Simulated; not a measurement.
Consider LiMnO2 (C2/m).

Symmetry: C2/m, No. 12, monoclinic system. Conventional cell: a = 5.441 Å, b = 2.810 Å, c = 5.358 Å, α = 90.00°, β = 116.23°, γ = 90.00°. Nearest to Li lie 6 O at 2.09 to 2.26 Å. Mn has 6 O at 1.92 to 2.33 Å nearest. Nearest to O lie 3 Mn at 1.92 to 2.33 Å and 3 Li at 2.09 to 2.26 Å. Farther neighbours and most contacts between anions are not listed.

```
Li Mn O
1.0
     1.95366   -0.03322   -2.35719
    -0.03322    1.95366   -2.35719
     2.10909    2.10909    4.45079
Li Mn O
1 1 2
Direct
  0.50000 0.50000 0.50000
  0.00000 0.00000 0.00000
  0.72637 0.72637 0.23377
  0.27363 0.27363 0.76623
```

The cell and positions are those that the Materials Project relaxed with its own functionals (PBE, PBE+U or r2SCAN), kept fixed. The program's search for lower electronic states was switched off, so nothing shows that the state found is the lowest. PAW set soft_2, made with PBE.

A constrained-RPA run (non-magnetic LDA; Mn d, bands v2 to c3, 8×8×4 mesh, medium accuracy) builds 5 functions on bands 3.8 eV wide, with 4.0 electrons in the window. The bare on-site interaction is 18.4 eV and the bare J 0.59 eV.

**Question.** Estimate U, U′ and J.

On the Mn d shell, U = 4.36 eV (24 % of the bare value), U′ = 3.40 eV, J = 0.46 eV.

The parent state is non-magnetic and the interaction static (zero frequency); U depends on the window and the orbitals, so it belongs to this model alone.

Run time: 10 min on 8 threads of Arm Neoverse V2, shared host (SCF and constrained RPA, LDA, LiMnO2, 4 atoms, k-mesh 8×8×8, cutoff 420 eV, screening k-mesh 8×8×4).

[Paths, hosts, dates, memory and timing lines, banners, echoed tables and standing remarks are left out of the program output.]

[Logs are printed without paths, hosts, clocks, repeated set-up lines and the standing remarks that a program may print on its own settings, such as how far it seeks lower states.]

[Runs of the session that timed out or met a known fault of the program may be left out.]

[Hosts, paths, dates, database ids (printed as entryN), source tags and the programs' standing remarks are cut or masked in the printed files.]
